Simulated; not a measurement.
# The complex V_N-Be_Ga in GaN (F-43m) at charge −1

One charge state (−1) of a complex in GaN (F-43m), run in a cell of 54 host atoms with 1 site emptied and Be put on another atom's site.

Method: plane-wave PAW DFT, r2SCAN; relaxation and single points of a defect supercell at fixed charge in a uniform background.

## (1) The structure

The cell holds 53 atoms: 26 Ga, 26 N and 1 Be. Cell: a = 9.542 Å, b = 9.542 Å, c = 9.542 Å, α = 60.0°, β = 60.0°, γ = 60.0°. It derives from GaN (space group F-43m). Nearest the centre at fractional (0.375, 0.542, 0.375): Be32 at 0.97 Å, N16 at 2.45 Å, N31 at 2.45 Å, Ga44 at 2.45 Å, N33 at 2.45 Å, Ga28 at 2.45 Å, Ga27 at 2.45 Å, N26 at 3.33 Å. The cell carries charge −1.

Coordinates:

```xyz
53
Lattice="0.0000 6.7473 6.7473 6.7473 0.0000 6.7473 6.7473 6.7473 0.0000" Properties=species:S:1:pos:R:3 pbc="T T T"
Ga    0.0000    0.0000    0.0000
N     1.1245    1.1245    1.1245
Ga    2.2491    2.2491    0.0000
N     3.3736    3.3736    1.1245
Ga    4.4982    4.4982    0.0000
N     5.6227    5.6227    1.1245
Ga    2.2491    0.0000    2.2491
N     3.3736    1.1245    3.3736
Ga    4.4982    2.2491    2.2491
N     5.6227    3.3736    3.3736
Ga    6.7473    4.4982    2.2491
N     7.8718    5.6227    3.3736
Ga    4.4982    0.0000    4.4982
N     5.6227    1.1245    5.6227
Ga    6.7473    2.2491    4.4982
N     7.8718    3.3736    5.6227
Ga    8.9964    4.4982    4.4982
N    10.1209    5.6227    5.6227
Ga    0.0000    2.2491    2.2491
N     1.1245    3.3736    3.3736
Ga    2.2491    4.4982    2.2491
N     3.3736    5.6227    3.3736
Ga    4.4982    6.7473    2.2491
N     5.6227    7.8718    3.3736
Ga    2.2491    2.2491    4.4982
N     3.3736    3.3736    5.6227
Ga    4.4982    4.4982    4.4982
Ga    6.7473    6.7473    4.4982
N     7.8718    7.8718    5.6227
Ga    4.4982    2.2491    6.7473
N     5.6227    3.3736    7.8718
Be    6.7473    4.4982    6.7473
N     7.8718    5.6227    7.8718
Ga    8.9964    6.7473    6.7473
N    10.1209    7.8718    7.8718
Ga    0.0000    4.4982    4.4982
N     1.1245    5.6227    5.6227
Ga    2.2491    6.7473    4.4982
N     3.3736    7.8718    5.6227
Ga    4.4982    8.9964    4.4982
N     5.6227   10.1209    5.6227
Ga    2.2491    4.4982    6.7473
N     3.3736    5.6227    7.8718
Ga    4.4982    6.7473    6.7473
N     5.6227    7.8718    7.8718
Ga    6.7473    8.9964    6.7473
N     7.8718   10.1209    7.8718
Ga    4.4982    4.4982    8.9964
N     5.6227    5.6227   10.1209
Ga    6.7473    6.7473    8.9964
N     7.8718    7.8718   10.1209
Ga    8.9964    8.9964    8.9964
N    10.1209   10.1209   10.1209
```

Known beforehand: the electronic dielectric constant, 6.00, and the static one, 10.56, computed on the host (DFPT, PBEsol, on the r2SCAN cell), and a cell off the functional's own equilibrium shifts the ionic part.

The cell's shortest repeat is 9.5 Å.

The total moment is held at 1 μB.

## (2) Geometry, r2SCAN

Random displacements of about 0.05 Å break the site symmetry at the start, so that the relaxation can reach a distorted minimum if there is one. Forces are taken on a 2×2×2 shifted mesh. The cell holds 1 electron more than the neutral one, with a uniform background that keeps it neutral on the whole. The electron count is odd, so at least one spin is unpaired; this run locks the moment at 1 μB.

The input, qm1_M1.relax/input.yaml:

```yaml
crystal:
  lattice:
    - [0.0, 2.24909694, 2.24909694]
    - [2.24909694, 0.0, 2.24909694]
    - [2.24909694, 2.24909694, 0.0]
  atoms:
    - { symbol: Ga, position: [0.0, 0.0, 0.0] }
    - { symbol: "N", position: [0.25, 0.25, 0.25] }
  supercell: [3, 3, 3]
  defects: [{ vacancy: 27 }, { substitution: { at: 32, symbol: Be } }]
total_charge: -1
basis:
  ecutwfc: 500
  xc_grid: 2
hamiltonian:
  xc: r2scan
  pseudopotentials: { kind: paw, paw: { folder: soft_1 } }
kpoints:
  mp_grid: { grid: [2, 2, 2], shift: [0.5, 0.5, 0.5] }
magnetization:
  spin_polarized: true
  initial_magnetization: 1
  spin_locking: { lock_magnetization: hard }
scf:
  occupations: { method: fixed }
  max_iter: 80
output:
  forces: true
  charged_corrections:
    epsilon: 6.0
    static_epsilon: 10.56
    defect_position: [0.375, 0.541667, 0.375]
relax:
  f_tol: 0.02
  max_steps: 80
  random_displacement: { amplitude: 0.05, seed: 8907 }
checkpoint:
  write: "../qm1_M1.relax.run"
  compress: false
  write_wavefunctions: true
  write_every: 100000
```

The run is started by

```console
> dft run input.yaml --threads 8 --pin off --max-ram 15073MiB --backend cpu --events-out ev --progress --plain --runs-dir out
```

Numbers of over 12 decimals in the logs are rounded to 6 here.

The log of the run:

```text
[... repeated set-up lines and file paths are left out, and long positions are rounded to six places ...]
Warning: This run holds its total moment fixed (magnetization.spin_locking.lock_magnetization: hard) and mixes its density by anderson or broyden (scf.mixing.algorithm, typed or taken by auto). [...]
Engine: dft, aarch64-unknown-linux-gnu
Pseudopotentials: kind: paw
Pseudopotential: Ga, paw, valence charge 13, recommended cutoff 500 eV (meta_gga), soft_1/Ga.paw
Pseudopotential: N, paw, valence charge 5, recommended cutoff 500 eV (meta_gga), soft_1/N.paw
Pseudopotential: Be, paw, valence charge 2, recommended cutoff 500 eV (meta_gga), soft_1/Be.paw
Functional definition: r2SCAN
  parameter k0 = 0.174
  parameter k1 = 0.065
  parameter a1 = 4.9479
  exchange = r2scan_x(k0 = k0, k1 = k1, a1 = a1)
  correlation = r2scan_c
Crystal: 53 atoms, lattice volume = 614.353 Å³
Basis set: ecut = 500 eV, 15593 PW (Γ), exchange–correlation on 144×144×144 points (8 copies of the dense FFT grid, shifted against one another)
Bands: 289, of which v1, the nominal top of the filled ones, is band 236 counted from 1 (235 counted from 0)
Symmetry: 1 space group operations
k-points: 4 of 8 (time reversal used)
Non-local potential: Ga, projectors of the file, l = 0: 2, l = 1: 2, l = 2: 3, l = 3: 1
Non-local potential: N, projectors of the file, l = 0: 2, l = 1: 2, l = 2: 1
Non-local potential: Be, projectors of the file, l = 0: 2, l = 1: 2, l = 2: 1
PAW form: soft (Blöchl's): semilocal exchange-correlation on the pseudo side does not see the compensation charge
PAW frozen core: Ga, regenerated for the run's functional (the file was generated under x = pbe(κ = 0.804, μ = 0.219515), c = pbe(β = 0.066725))
PAW frozen core: N, regenerated for the run's functional (the file was generated under x = pbe(κ = 0.804, μ = 0.219515), c = pbe(β = 0.066725))
PAW frozen core: Be, regenerated for the run's functional (the file was generated under x = pbe(κ = 0.804, μ = 0.219515), c = pbe(β = 0.066725))
PAW one-centre angular grid: Ga, 590 points (default); XC on 160 Gauss nodes
PAW one-centre angular grid: N, 302 points (default); XC on 160 Gauss nodes
PAW one-centre angular grid: Be, 302 points (default); XC on 224 Gauss nodes
Initial density: superposition of atomic densities (chi_scale 0.1, normalization cell, long waves kept (reshape's long-wave potential 0.17 eV rms))
Starting moments: Σ|m| = 1 μB on 53 of 53 sites
Initial wavefunctions: pseudopotential atomic-orbital guess
Functional: x = r2scan, c = r2scan; τ floored in thin density (d = 2e-4 eV/Å³)
SCF iter   1: F=—  HF=-108674.033894 eV  |F-HF|=—  |Δ(HF+E_count)|=         —  Δρ=5.45e-2 (↑5.22e-2 ↓5.45e-2)  dr2=6.00e1  dr2_τ=1.85e0  dr2_m=3.36e-2  M=1.000 μB ∫|m|=1.029 μB  β_m=1.20  ethr=3.10e-3  ⟨swp⟩=4.2  Hψ=6134  notcnv=0  defer=405
preconditioner: auto → Resta (q_TF=auto, 2.610 Å⁻¹)  ε∞=4.4  [insulator: Δε(μ)=0.165 eV  Ē_g=17.565 eV  n_scr=168 (ndim 8)  ℏωp=32.5 eV  f_vac=0.000  ε∞_Penn≈4.4]
spin=Collinear: Resta preconditioning applied to the charge; magnetization (m = ρ↑ − ρ↓) channel mixes plain (no charge-response kernel on spin).
SCF iter   2: F=—  HF=-108665.026490 eV  |F-HF|=—  |Δ(HF+E_count)|=    9.01e0  Δρ=3.41e-2 (↑3.41e-2 ↓3.37e-2)  dr2=2.10e1  dr2_τ=9.18e-2  dr2_m=1.60e-3  M=1.000 μB ∫|m|=1.078 μB  β_m=1.20  ethr=3.10e-3  ⟨swp⟩=2.0  Hψ=4068  notcnv=0  defer=394  κ⁻¹=1.0e0(r=1)
SCF iter   3: F=—  HF=-108663.839004 eV  |F-HF|=—  |Δ(HF+E_count)|=    1.19e0  Δρ=1.66e-2 (↑1.61e-2 ↓1.66e-2)  dr2=3.66e0  dr2_τ=2.09e-2  dr2_m=1.23e-3  M=1.000 μB ∫|m|=1.112 μB  β_m=1.20  ethr=3.10e-3  ⟨swp⟩=2.0  Hψ=3817  notcnv=0  defer=398  κ⁻¹=7.8e-2(r=2)
SCF iter   4: F=—  HF=-108663.958106 eV  |F-HF|=—  |Δ(HF+E_count)|=   1.19e-1  Δρ=9.19e-3 (↑9.19e-3 ↓9.00e-3)  dr2=1.15e0  dr2_τ=1.06e-2  dr2_m=3.29e-4  M=1.000 μB ∫|m|=1.108 μB  β_m=1.20  ethr=7.76e-4  ⟨swp⟩=2.0  Hψ=2542  notcnv=0  defer=410  κ⁻¹=1.1e-2(r=3)
SCF iter   5: F=—  HF=-108663.926225 eV  |F-HF|=—  |Δ(HF+E_count)|=   3.19e-2  Δρ=2.16e-3 (↑2.16e-3 ↓1.81e-3)  dr2=5.18e-2  dr2_τ=3.49e-4  dr2_m=4.66e-4  M=1.000 μB ∫|m|=1.095 μB  β_m=1.20  ethr=2.43e-4  ⟨swp⟩=2.9  Hψ=2790  notcnv=0  defer=411  κ⁻¹=2.6e-4(r=4)
SCF iter   6: F=—  HF=-108663.952739 eV  |F-HF|=—  |Δ(HF+E_count)|=   2.65e-2  Δρ=1.56e-3 (↑1.29e-3 ↓1.56e-3)  dr2=2.37e-2  dr2_τ=1.40e-4  dr2_m=2.15e-4  M=1.000 μB ∫|m|=1.099 μB  β_m=1.20  ethr=1.10e-5  ⟨swp⟩=2.1  Hψ=2709  notcnv=0  defer=412  κ⁻¹=2.5e-4(r=5)
SCF iter   7: F=—  HF=-108663.971619 eV  |F-HF|=—  |Δ(HF+E_count)|=   1.89e-2  Δρ=3.47e-4 (↑3.47e-4 ↓3.45e-4)  dr2=1.93e-3  dr2_τ=8.43e-6  dr2_m=2.94e-5  M=1.000 μB ∫|m|=1.098 μB  β_m=1.20  ethr=5.04e-6  ⟨swp⟩=2.8  Hψ=3837  notcnv=0  defer=412  κ⁻¹=1.2e-5(r=6)
SCF iter   8: F=—  HF=-108663.971658 eV  |F-HF|=—  |Δ(HF+E_count)|=   3.81e-5  Δρ=1.63e-4 (↑1.63e-4 ↓1.53e-4)  dr2=4.78e-4  dr2_τ=2.93e-6  dr2_m=7.87e-6  M=1.000 μB ∫|m|=1.096 μB  β_m=1.20  ethr=4.10e-7  ⟨swp⟩=2.8  Hψ=4192  notcnv=0  defer=412  κ⁻¹=5.3e-6(r=7)
SCF iter   9: F=—  HF=-108663.971822 eV  |F-HF|=—  |Δ(HF+E_count)|=   1.65e-4  Δρ=7.63e-5 (↑7.63e-5 ↓7.48e-5)  dr2=1.14e-4  dr2_τ=8.11e-7  dr2_m=2.28e-6  M=1.000 μB ∫|m|=1.096 μB  β_m=1.20  ethr=1.02e-7  ⟨swp⟩=2.5  Hψ=4096  notcnv=0  defer=412  κ⁻¹=3.1e-6(r=8)
SCF iter  10: F=—  HF=-108663.971929 eV  |F-HF|=—  |Δ(HF+E_count)|=   1.07e-4  Δρ=3.99e-5 (↑3.99e-5 ↓3.74e-5)  dr2=2.48e-5  dr2_τ=1.69e-7  dr2_m=2.97e-7  M=1.000 μB ∫|m|=1.096 μB  β_m=1.20  ethr=2.42e-8  ⟨swp⟩=2.9  Hψ=3806  notcnv=0  defer=412  κ⁻¹=8.2e-7(r=8)
SCF iter  11: F=—  HF=-108663.971961 eV  |F-HF|=—  |Δ(HF+E_count)|=   3.21e-5  Δρ=2.53e-5 (↑2.23e-5 ↓2.53e-5)  dr2=7.11e-6  dr2_τ=6.15e-8  dr2_m=9.47e-8  M=1.000 μB ∫|m|=1.096 μB  β_m=1.20  ethr=2.12e-9  ⟨swp⟩=3.8  Hψ=6118  notcnv=0  κ⁻¹=2.1e-6(r=8)
SCF iter  12: F=—  HF=-108663.971977 eV  |F-HF|=—  |Δ(HF+E_count)|=   1.56e-5  Δρ=1.27e-5 (↑1.27e-5 ↓1.17e-5)  dr2=1.72e-6  dr2_τ=1.35e-8  dr2_m=6.16e-8  M=1.000 μB ∫|m|=1.096 μB  β_m=1.20  ethr=1.51e-9  ⟨swp⟩=3.0  Hψ=6112  notcnv=0  κ⁻¹=5.4e-7(r=8)
SCF iter  13: F=-108663.971979 eV  HF=-108663.971979 eV  |F-HF|=7.23e-7  |Δ(HF+E_count)|=   1.90e-6  Δρ=8.50e-6 (↑8.50e-6 ↓7.70e-6)  dr2=9.81e-7  dr2_τ=5.27e-9  dr2_m=8.57e-9  M=1.000 μB ∫|m|=1.096 μB  ethr=3.65e-10  ⟨swp⟩=3.0  Hψ=4843  notcnv=0
SCF 1 converged in 13 iterations: F = -108663.971979 eV  dr2 = 9.81e-7
  greatest PAW one-centre occupation: 0.994 electrons in one spin orbital (limit 2), on the Ga atom at site 14 (counted from 0), in its partial waves of l = 2
[...]
SCF iter   4: F=—  HF=-108666.397391 eV  |F-HF|=—  |Δ(HF+E_count)|=   8.30e-6  Δρ=3.80e-5 (↑2.82e-5 ↓3.80e-5)  dr2=2.21e-5  dr2_τ=1.01e-7  dr2_m=6.05e-7  M=1.000 μB ∫|m|=1.125 μB  β_m=1.20  ethr=3.53e-8  ⟨swp⟩=2.0  Hψ=3666  notcnv=0  defer=383  κ⁻¹=9.8e-3(r=3)
SCF iter   5: F=—  HF=-108666.397371 eV  |F-HF|=—  |Δ(HF+E_count)|=   2.04e-5  Δρ=1.50e-5 (↑1.50e-5 ↓1.41e-5)  dr2=4.54e-6  dr2_τ=1.61e-8  dr2_m=8.75e-8  M=1.000 μB ∫|m|=1.125 μB  β_m=1.20  ethr=4.69e-9  ⟨swp⟩=2.9  Hψ=3457  notcnv=0  defer=382  κ⁻¹=3.2e-3(r=4)
SCF iter   6: F=—  HF=-108666.397372 eV  |F-HF|=—  |Δ(HF+E_count)|=   1.48e-6  Δρ=8.86e-6 (↑8.86e-6 ↓8.53e-6)  dr2=1.61e-6  dr2_τ=5.54e-9  dr2_m=3.17e-8  M=1.000 μB ∫|m|=1.125 μB  β_m=1.20  ethr=9.64e-10  ⟨swp⟩=2.0  Hψ=3215  notcnv=0  defer=382  κ⁻¹=7.0e-4(r=5)
SCF iter   7: F=—  HF=-108666.397373 eV  |F-HF|=—  |Δ(HF+E_count)|=   6.07e-7  Δρ=4.39e-6 (↑4.39e-6 ↓3.17e-6)  dr2=2.70e-7  dr2_τ=1.35e-9  dr2_m=8.38e-9  M=1.000 μB ∫|m|=1.125 μB  β_m=1.20  ethr=3.41e-10  ⟨swp⟩=2.0  Hψ=3660  notcnv=0  defer=382  κ⁻¹=1.5e-4(r=6)
SCF iter   8: F=—  HF=-108666.397373 eV  |F-HF|=—  |Δ(HF+E_count)|=   5.28e-8  Δρ=1.69e-6 (↑1.69e-6 ↓1.60e-6)  dr2=4.71e-8  dr2_τ=2.46e-10  dr2_m=5.30e-10  M=1.000 μB ∫|m|=1.125 μB  β_m=1.20  ethr=2.12e-11  ⟨swp⟩=4.0  Hψ=6278  notcnv=0  κ⁻¹=4.2e-5(r=7)
SCF iter   9: F=-108666.397373 eV  HF=-108666.397373 eV  |F-HF|=2.78e-8  |Δ(HF+E_count)|=   5.20e-8  Δρ=8.42e-7 (↑8.42e-7 ↓8.32e-7)  dr2=1.23e-8  dr2_τ=5.73e-11  dr2_m=7.36e-11  M=1.000 μB ∫|m|=1.125 μB  ethr=1.00e-11  ⟨swp⟩=3.0  Hψ=5410  notcnv=0
SCF 13 converged in 9 iterations: F = -108666.397373 eV  dr2 = 1.23e-8
relax step  13: F+E_penalty+E_count = -108666.39737306 eV  Δ(F+E_penalty+E_count) = -3.485e-4 eV  max|allowed force component| = 1.120e-2 eV/Å  Δτ_max = 0.0069 Å  (9 SCF iters, accepted)
NSCF: frozen V_eff on 4 k-points
the band table was solved once a step of the walk had ended and its energy, with any forces and stress, was formed, with the checks that follow a solve (9004 applications of the Hamiltonian). They found nothing against the state; [...]
iter 1 solved again at ethr=2.62e-12 eV; its pass at ethr=3.10e-3 eV (dr2=1.23e-8 eV) is discarded
SCF iter   1: F=—  HF=-108666.397373 eV  |F-HF|=—  |Δ(HF+E_count)|=         —  Δρ=8.43e-7 (↑8.43e-7 ↓8.32e-7)  dr2=1.23e-8  dr2_τ=5.73e-11  dr2_m=7.37e-11  M=1.000 μB ∫|m|=1.125 μB  β_m=1.20  ethr=2.62e-12  ⟨swp⟩=2.2  Hψ=8317  notcnv=0
SCF iter   2: F=-108666.397373 eV  HF=-108666.397373 eV  |F-HF|=1.56e-8  |Δ(HF+E_count)|=   1.51e-8  Δρ=6.24e-7 (↑6.24e-7 ↓6.15e-7)  dr2=7.48e-9  dr2_τ=3.01e-11  dr2_m=3.40e-12  M=1.000 μB ∫|m|=1.125 μB  ethr=2.62e-12  ⟨swp⟩=3.0  Hψ=4242  notcnv=0
SCF 14 converged in 2 iterations: F = -108666.397373 eV  dr2 = 7.48e-9
NSCF: frozen V_eff on 4 k-points
the band table was solved once a step of the walk had ended and its energy, with any forces and stress, was formed, with the checks that follow a solve (6932 applications of the Hamiltonian). They found nothing against the state; [...]
SCF converged after 2 iterations
Stability not checked: this state was not tested for a lower state beside it, because the mixer in use, unlike msr1, does not test its closes by its own steps (another_mixer; see scf.mixing.algorithm and scf.lower_state_search)
Magnetization: 1.0000 μB (236.0000 up, 235.0000 down)
Absolute magnetization: 1.0998 μB (∫|ρ↑−ρ↓|, with the PAW one-centre terms)
Spin contamination: 0.0063 ħ² per cell (⟨S²⟩ above its minimum at these occupations)
Per-site moments (μB) at R_I (Å): [(0.000428713, 0.802429), (0.00254024, 0.803643), (0.000728574, 0.800953), [... 50 left out ...]
Free energy (F): -108666.397373 eV
Harris-Foulkes:  -108666.397373 eV  (|F-HF|=1.56e-8)
Internal energy: -108666.397373 eV  (E = F + TS)
E sigma→0 (E₀):  -108666.397373 eV
Fermi energy:    11.823536 (↑ 11.823536, ↓ 9.147119) eV
--- Per-component energies (eV) ---
  E_band       = -552.071420
  E_kinetic    = 6274.307648
  E_local      = -38093.421042  (includes V_loc(G=0)·N_el)
  E_nonlocal   = -1381.367617
  E_hartree    = 23928.071547
  E_xc         = -3037.662027
  E_vxc        = -3672.261113  (∫ρ·V_xc dr)
  E_paw        = -55725.885100  (= ΣΔE_a)
  E_vpaw       = -11736.229559  (= ΣTr[D̂ρ^β])
  E_aug_tail   = 0.000521  (compensation charges beyond the density's cutoff)
  E_vtau       = 200.756426  (kinetic-family band-sum trace: ∫τ·v_τ [+ j·A + Jᵃ·Aᵃ] dr)
  E_ewald      = -40612.680893
  E_core_change = -17.760411  (= ΣΔE_core)
  E_smearing   = -0.000000  (= −TS)
  E_closure    = -0.000000  (closes the sum)
  E_deformation_potential = -17.641276  (in the stress; not in F)
  Σ components = -108666.397373   (vs F -108666.397373, Δ=0.00e0)
--- Forces (eV/Å), atoms counted from 1 ---
  atom   1  Ga     0.00016057    -0.00000144    -0.00056811
  atom   2  N     -0.00021694     0.00049319    -0.00023121
  [... 7 atoms left out ...]
  atom  10  N     -0.00217519     0.00249072     0.00189514
  [... 5 atoms left out ...]
  atom  16  N      0.00031949    -0.00052631     0.00007579
  [... 9 atoms left out ...]
  atom  26  N     -0.00392551    -0.00294312     0.00005664
  atom  27  Ga    -0.00519155    -0.00646661     0.00190624
  atom  28  Ga    -0.00323667     0.00894380     0.00942321
  [... 2 atoms left out ...]
  atom  31  N     -0.00128471    -0.00162557     0.00095257
  atom  32  Be     0.00171094     0.00202707     0.00007244
  atom  33  N     -0.00084139    -0.00224331    -0.00149794
  [... 10 atoms left out ...]
  atom  44  Ga     0.01110217     0.00161851    -0.01010662
  [... 3 atoms left out ...]
  atom  48  Ga     0.00066112    -0.00019018     0.00058487
  [... 5 atoms left out ...]
  max |Σ_I F_I| component: 3.23e-3 eV/Å
--- Charged-cell corrections in eV (Makov–Payne, q = -1.000 e, ε = 10.560) ---
  F (periodic)     = -108666.397373  (uncorrected; the corrections below are reported, never added to it)
  E_corr1          = +0.231646  (monopole, q²α_M/2εL)
  F Makov-Payne    = -108666.165727  (F + E_corr1; no measured alignment; for a localised charge, not one spread in a band: unchecked)
  no potential alignment in this run, which stands beside a crystal: run the host's input off dft write-host-input, and read the two finished runs by dft place-levels (neither reads a slab, a wire or a sheet, whose cell leaves a vacuum)
--- Band table (eV; the first three rows and the last of 8) ---
  k-point 0 ↑: bands = ["-7.5551", "-7.0978", "-6.9392", "-6.9278", [... 281 left out ...] "18.5331", "18.6761", "18.8963", "19.0676"]
  k-point 1 ↑: bands = ["-7.3877", "-7.2106", "-7.0852", "-6.9822", [... 281 left out ...] "18.3911", "18.5660", "18.6026", "18.7534"]
  [... further k-points left out ...]
--- Relaxed structure (13 steps of the walk, 12 accepted, 0 SCFs on fresh bases) ---
  F+E_penalty+E_count = -108666.39737306 eV   max|allowed force component| = 1.120e-2 eV/Å
  atoms:
    - { symbol: Ga, position: [-0.000397, -0.000367, 0.001882] }
    - { symbol: N, position: [0.081085, 0.084383, 0.085699] }
    [... 7 atoms left out ...]
    - { symbol: N, position: [0.093742, 0.413461, 0.415676] }
    [... 5 atoms left out ...]
    - { symbol: N, position: [0.098712, 0.747704, 0.411697] }
    [... 9 atoms left out ...]
    - { symbol: N, position: [0.417744, 0.417102, 0.081007] }
    - { symbol: Ga, position: [0.353640, 0.330467, 0.333233] }
    - { symbol: Ga, position: [0.342459, 0.333008, 0.658479] }
    [... 2 atoms left out ...]
    - { symbol: N, position: [0.408834, 0.745924, 0.102696] }
    - { symbol: Be, position: [0.314616, 0.718507, 0.318485] }
    - { symbol: N, position: [0.408556, 0.746845, 0.411948] }
    [... 10 atoms left out ...]
    - { symbol: Ga, position: [0.640004, 0.331011, 0.342230] }
    [... 3 atoms left out ...]
    - { symbol: Ga, position: [0.660703, 0.665372, 0.007178] }
    [... 5 atoms left out ...]
```

The job ended after 13 min (8 threads of Arm Neoverse V2, shared host; peak memory 9.5 GiB; 1.6 h of CPU time).

The steps of the relaxation:

| step | energy less that of the first step (eV) | largest force component (eV/Å) |
| --- | --- | --- |
| 1 | 0.0000 | 1.7152 |
| 2 | -1.6487 | 1.0354 |
| 3 | -2.3350 | 0.3576 |
| 4 | -2.3721 | 0.0691 |
| 5 | -2.3752 | 0.0718 |
| 6 | -2.3812 | 0.1703 |
| 7 | -2.3992 | 0.1836 |
| 8 | -2.2144 | 0.8228 |
| 9 | -2.4211 | 0.0894 |
| 10 | -2.4243 | 0.0475 |
| 11 | -2.4250 | 0.0188 |
| 12 | -2.4250 | 0.0188 |
| 13 | -2.4254 | 0.0112 |

Relaxation step 8 was tried and not accepted.

The atoms that moved most (Å, from the sites as typed, ahead of the random displacement, the mean shift of all atoms taken out):

| atom | dx | dy | dz | length |
| --- | --- | --- | --- | --- |
| Be32 | 0.244 | -0.235 | 0.231 | 0.410 |
| Ga44 | 0.039 | -0.129 | -0.188 | 0.231 |
| Ga27 | -0.025 | 0.128 | 0.125 | 0.180 |
| N31 | 0.098 | 0.069 | -0.073 | 0.140 |
| N33 | -0.058 | -0.095 | -0.069 | 0.131 |
| N16 | -0.054 | 0.062 | 0.096 | 0.126 |
| Ga28 | -0.063 | -0.002 | 0.067 | 0.092 |
| N10 | -0.034 | 0.055 | 0.056 | 0.085 |

The largest force component ends at 0.0112 eV/Å, within the tolerance of 0.02 eV/Å. The energy fell by 2.43 eV, counted from the randomly displaced start.

The atoms nearest to the centre after the run:

| atom | distance (Å) |
| --- | --- |
| Be32 | 1.378 |
| Ga44 | 2.299 |
| N31 | 2.320 |
| N33 | 2.343 |
| N16 | 2.350 |
| Ga27 | 2.357 |
| Ga28 | 2.402 |
| Ga15 | 3.255 |
| Ga50 | 3.257 |
| N10 | 3.258 |
| Ga48 | 3.264 |
| N45 | 3.264 |
| Ga30 | 3.272 |
| Ga17 | 3.280 |
| Ga34 | 3.292 |
| N43 | 3.305 |

(Part 1 of 2 ends here.)

[Logs are printed without paths, hosts, clocks, repeated set-up lines and the standing remarks that a program may print on its own settings, such as how far it seeks lower states.]

[Hosts, paths, dates, database ids (printed as entryN), source tags and the programs' standing remarks are cut or masked in the printed files.]

[A defect's name tells the site on which it was built; relaxed atoms can leave that site.]

[For some hosts the program warned that the k-mesh of the response run may be too coarse for force constants and the static dielectric constant; such warnings are not shown here.]
